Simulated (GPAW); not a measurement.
## A GW run on WS2 (Tungstenite) in GPAW, with inputs changed

A base run on WS2 (Tungstenite), then changed inputs.

Calculated with GPAW 26.7.0; LDA and many-body steps on it, plane waves.

**1. Starting point**

Symmetry: R3m, No. 160, trigonal system. The conventional cell has a = 3.158 Å, b = 3.158 Å, c = 18.490 Å, α = 90.00°, β = 90.00°, γ = 120.00°. Nearest to W lie 6 S at 2.39 to 2.42 Å. S has 3 W at 2.39 Å nearest. Nearest to S lie 3 W at 2.42 Å. Farther neighbours and most contacts between anions are not listed.

As a file:

```xyz
3
Lattice="1.5790 0.9116 6.1633 -1.5790 0.9116 6.1633 0.0000 -1.8233 6.1633" Properties=species:S:1:pos:R:3 pbc="T T T"
W     0.0000    0.0000    0.0000
S     0.0000    0.0000    4.6170
S     0.0000    0.0000    7.7473
```

The cell and positions come from the Crystallography Open Database and are kept as given unless a step says otherwise. Spin-orbit coupling is left out unless a step names it.

**2. Base**

This step: GPAW 26.7.0; G0W0 on LDA, plane waves, PAW.

G0W0 replaces the xc potential by the self-energy, built once from these orbitals. Only a window of levels is corrected, while the sums run over the empty bands that the input names.

The input, run.py:

```python
import json
import numpy as np
from gpaw.mpi import world
from gpaw.response.g0w0 import G0W0

gw = G0W0('full.gpw',
    filename='gw',
    kpts=[0, 1, 20, 31],
    bands=(11, 15),
    ecut=48,
    nbands=40,
    integrate_gamma='WS',
    ppa=True)
gw.calculate()
res = {mode: {k: v for k, v in r.items() if k != 'sigma_eskwn'}
       for mode, r in gw.all_results.items()}

if world.rank == 0:
    with open('result.json', 'w') as f:
        json.dump(res, f, default=lambda x: x.tolist())
```

The run is started by

```console
$ mpirun -n 4 gpaw python run.py
```

Numbers of over 12 decimals in the logs are rounded to 6 here.

The log of the run:

```text
Using integrator: PointIntegrator
FrequencyGridDescriptor(from 0.000+0.000j to 0.000+27.211j eV, 2 points)
Nonperiodic BCs:  [False False False]
Using integrator: PointIntegrator
FrequencyGridDescriptor(from 0.000+0.000j to 0.000+27.211j eV, 2 points)
Nonperiodic BCs:  [False False False]
  ___  _ _ _
 |   || | | |
 | | || | | |
 |__ ||_____|
 |___|

BZ k-points: Symmetries present (total): 6

  [... matrices ...]
216 k-points: 6 x 6 x 6 Monkhorst-Pack grid + [1/12,1/12,1/12]
32 k-points in the irreducible part of the Brillouin zone
       k-points in crystal coordinates                weights
   0:     0.00000000    0.00000000    0.00000000          1/216
   1:     0.16666667    0.00000000   -0.16666667          6/216
   2:     0.16666667    0.00000000    0.00000000          6/216
   3:     0.16666667    0.16666667   -0.16666667          6/216
   4:     0.16666667    0.16666667    0.00000000          6/216
   5:     0.16666667    0.16666667    0.16666667          2/216
   6:     0.33333333   -0.16666667   -0.16666667          6/216
   7:     0.33333333    0.00000000   -0.33333333          6/216
   8:     0.33333333    0.00000000   -0.16666667         12/216
   9:     0.33333333    0.00000000    0.00000000          6/216
          ...
  31:     0.50000000    0.50000000    0.50000000          1/216

Distributing spins, k-points and bands (1 x 4 x 4) over 4 processes
Number of blocks: 1

Quasi particle states:
k-points (IBZ indices): [0, 1, 20, 31]
Band range: (11, 15)
  [... matrices ...]
Computational parameters:
Plane wave cut-off: 48 eV
Number of bands: 40
Coulomb cutoff: None
Broadening: 0.1 eV

fxc modes: GW
Kernel: RPA
Using Godby-Needs plasmon-pole approximation:
  Fitting energy: i*E0, E0 = 1.000 Hartree
Summing all q:

Calculating screened Coulomb potential
No Coulomb truncation
FrequencyGridDescriptor(from 0.000+0.000j to 0.000+27.211j eV, 2 points)
Removing empty qpoint cache files...

Calculating chi0 body with:
    Ground state adapter containing:
    Number of spins: 1
    Number of kpoints: 216
    Number of irreducible kpoints: 32
    Number of completely occupied states: 13
    Number of partially occupied states: 13
    Occupied states memory: 6.5 M / cpu

    Linear response parametrization:
    q_c: [1.3877787807814457e-17, 1.3877787807814457e-17, 1.3877787807814457e-17]
    Number of frequency points: 2
    Planewave cutoff: 48.0
    Number of bands: 40
    Number of planewaves: 37
    Broadening (eta): 1e-06
    comm.size: 4
    kncomm.size: 4
    blockcomm.size: 1

    Memory estimate of potentially large arrays:
        chi0_wGG: 0.041779 M / cpu
Integrating chi0 body.

Symmetries of q_c:
    Direct symmetries (Uq -> q): 6
    Indirect symmetries (TUq -> q): 6
In total 12 allowed symmetries.

  [... matrices ...]
32 groups of equivalent kpoints. 85.185185% reduction.

Integral kind: response function
Integrating chi0 head and wings.

Symmetries of q_c:
    Direct symmetries (Uq -> q): 6
    Indirect symmetries (TUq -> q): 6
In total 12 allowed symmetries.

  [... matrices ...]
32 groups of equivalent kpoints. 85.185185% reduction.

Integral kind: response function wings

Calculating chi0 body with:
    Ground state adapter containing:
    Number of spins: 1
    Number of kpoints: 216
    Number of irreducible kpoints: 32
    Number of completely occupied states: 13
    Number of partially occupied states: 13
[... the further q-points ...]

Results:
f:      Occupation numbers
eps:     KS-eigenvalues [eV]
vxc:     KS vxc [eV]
exx:     Exact exchange [eV]
sigma:   Self-energies [eV]
dsigma:  Self-energy derivatives
Z:       Renormalization factors
qp:      QP-energies [eV]

k-point 0 (0): (0.000, 0.000, 0.000)                GW
band       f     eps     vxc     exx   sigma  dsigma       Z      qp
                                                                   GW
  11   1.000   7.043 -16.497 -18.603   2.630  -0.256   0.796   7.461
  12   1.000   7.345 -17.166 -18.265   1.907  -0.253   0.798   7.990
  13   0.000  10.753 -18.513 -13.705  -3.003  -0.247   0.802  12.200
  14   0.000  10.753 -18.513 -13.705  -3.003  -0.247   0.802  12.200

k-point 1 (1): (0.167, 0.000, -0.167)                GW
band       f     eps     vxc     exx   sigma  dsigma       Z      qp
                                                                   GW
  11   1.000   6.845 -16.850 -19.177   2.837  -0.259   0.794   7.250
  12   1.000   7.021 -18.353 -19.527   2.117  -0.258   0.795   7.769
[...]
k-point 2 (20): (0.500, 0.167, -0.167)                GW
band       f     eps     vxc     exx   sigma  dsigma       Z      qp
                                                                   GW
[...]
k-point 3 (31): (0.500, 0.500, 0.500)                GW
band       f     eps     vxc     exx   sigma  dsigma       Z      qp
                                                                   GW
[...]
12   1.000   8.593 -19.178 -19.471   1.392  -0.252   0.798   9.470
  13   0.000  10.869 -18.679 -13.819  -3.040  -0.250   0.800  12.326
  14   0.000  10.869 -18.679 -13.819  -3.040  -0.250   0.800  12.326
```

Wall time 3.1 min (4 MPI ranks of Arm Neoverse V1, shared host); peak memory 2.7 GiB; 13 min of CPU time.

Numbers from this step:

| Quantity | Value |
| --- | --- |
| G0W0 gap on the mesh | 1.304 eV |
| least direct G0W0 gap on the computed points | 2.554 eV |
| Z at the valence top | 0.7985 |
| Z at the conduction bottom | 0.8062 |
| starting gap on the mesh | 0.9419 eV |
| k of the valence top | 0.5, 0.5, 0.5 |
| k of the conduction bottom | 0.1667, 0, -0.1667 |

The gap on the mesh goes from 0.94 eV to 1.30 eV, a correction of +0.36 eV.

**3. More bands than the file holds**

Edit run.py of step 2 so:

```diff
@@ -9,4 +9,4 @@
     bands=(11, 15),
-    ecut=48,
-    nbands=40,
+    ecut=64,
+    nbands=762,
     integrate_gamma='WS',
```

The run is started by

```console
$ mpirun -n 4 gpaw python run.py
```

The log of the run:

```text
Using integrator: PointIntegrator
FrequencyGridDescriptor(from 0.000+0.000j to 0.000+27.211j eV, 2 points)
Nonperiodic BCs:  [False False False]
Using integrator: PointIntegrator
FrequencyGridDescriptor(from 0.000+0.000j to 0.000+27.211j eV, 2 points)
Nonperiodic BCs:  [False False False]
  ___  _ _ _
 |   || | | |
 | | || | | |
 |__ ||_____|
 |___|

BZ k-points: Symmetries present (total): 6

  [... matrices ...]
216 k-points: 6 x 6 x 6 Monkhorst-Pack grid + [1/12,1/12,1/12]
32 k-points in the irreducible part of the Brillouin zone
       k-points in crystal coordinates                weights
   0:     0.00000000    0.00000000    0.00000000          1/216
   1:     0.16666667    0.00000000   -0.16666667          6/216
   2:     0.16666667    0.00000000    0.00000000          6/216
[...]
9:     0.33333333    0.00000000    0.00000000          6/216
          ...
  31:     0.50000000    0.50000000    0.50000000          1/216

Distributing spins, k-points and bands (1 x 4 x 4) over 4 processes
Number of blocks: 1

Quasi particle states:
k-points (IBZ indices): [0, 1, 20, 31]
Band range: (11, 15)
  [... matrices ...]
Computational parameters:
Plane wave cut-off: 64 eV
Number of bands: 762
Coulomb cutoff: None
Broadening: 0.1 eV

fxc modes: GW
Kernel: RPA
Using Godby-Needs plasmon-pole approximation:
  Fitting energy: i*E0, E0 = 1.000 Hartree
Summing all q:

Calculating screened Coulomb potential
No Coulomb truncation
FrequencyGridDescriptor(from 0.000+0.000j to 0.000+27.211j eV, 2 points)
Removing empty qpoint cache files...

Calculating chi0 body with:
    Ground state adapter containing:
    Number of spins: 1
    Number of kpoints: 216
    Number of irreducible kpoints: 32
    Number of completely occupied states: 13
    Number of partially occupied states: 13
    Occupied states memory: 6.5 M / cpu

    Linear response parametrization:
    q_c: [1.3877787807814457e-17, 1.3877787807814457e-17, 1.3877787807814457e-17]
    Number of frequency points: 2
    Planewave cutoff: 64.0
    Number of bands: 762
    Number of planewaves: 51
    Broadening (eta): 1e-06
    comm.size: 4
    kncomm.size: 4
    blockcomm.size: 1

    Memory estimate of potentially large arrays:
        chi0_wGG: 0.079376 M / cpu
Integrating chi0 body.

Symmetries of q_c:
    Direct symmetries (Uq -> q): 6
    Indirect symmetries (TUq -> q): 6
In total 12 allowed symmetries.

  [... matrices ...]
32 groups of equivalent kpoints. 85.185185% reduction.

Integral kind: response function

--- the script ended with ---
AssertionError: Increase GS-nbands or decrease chi0-nbands!
```

It took 13 s on 4 MPI ranks; peak memory 1.1 GiB.

The run stopped with an error after 13 s.

The program's words: AssertionError: Increase GS-nbands or decrease chi0-nbands!

The fault put into this input: more bands than the file holds.

**4. Side by side**

Times are wall times on 4 MPI ranks of Arm Neoverse V1, shared host, good to a factor of about two.

```tsv
run	mesh	bands	screening cutoff (eV)	DFT gap (eV)	gap on the mesh (eV)	direct (eV)	time
base	6×6×6	40	48	0.942	1.304	2.554	3.1 min
```

**5. Results**

* base: 1.304 eV
* known limits: not at the basis limit; no spin-orbit coupling

What this shows: Bands and cutoff are finite, so the gap is not at the basis limit. The miss can reach some tenths of an eV and take either sign; the mesh is an error of its own. These stock PAW sets were not made for GW; the filled d or f shell of W lies in the frozen core, which bears on start and correction. The many-body steps are scalar-relativistic: spin-orbit coupling is not in them.

[Paths, hosts, dates, memory and timing lines, banners, echoed tables and standing remarks are left out of the program output.]

[Logs are printed without paths, hosts, clocks, repeated set-up lines and the standing remarks that a program may print on its own settings, such as how far it seeks lower states.]

[Runs of the session that timed out or met a known fault of the program may be left out.]

[Hosts, paths, dates, database ids (printed as entryN), source tags and the programs' standing remarks are cut or masked in the printed files.]
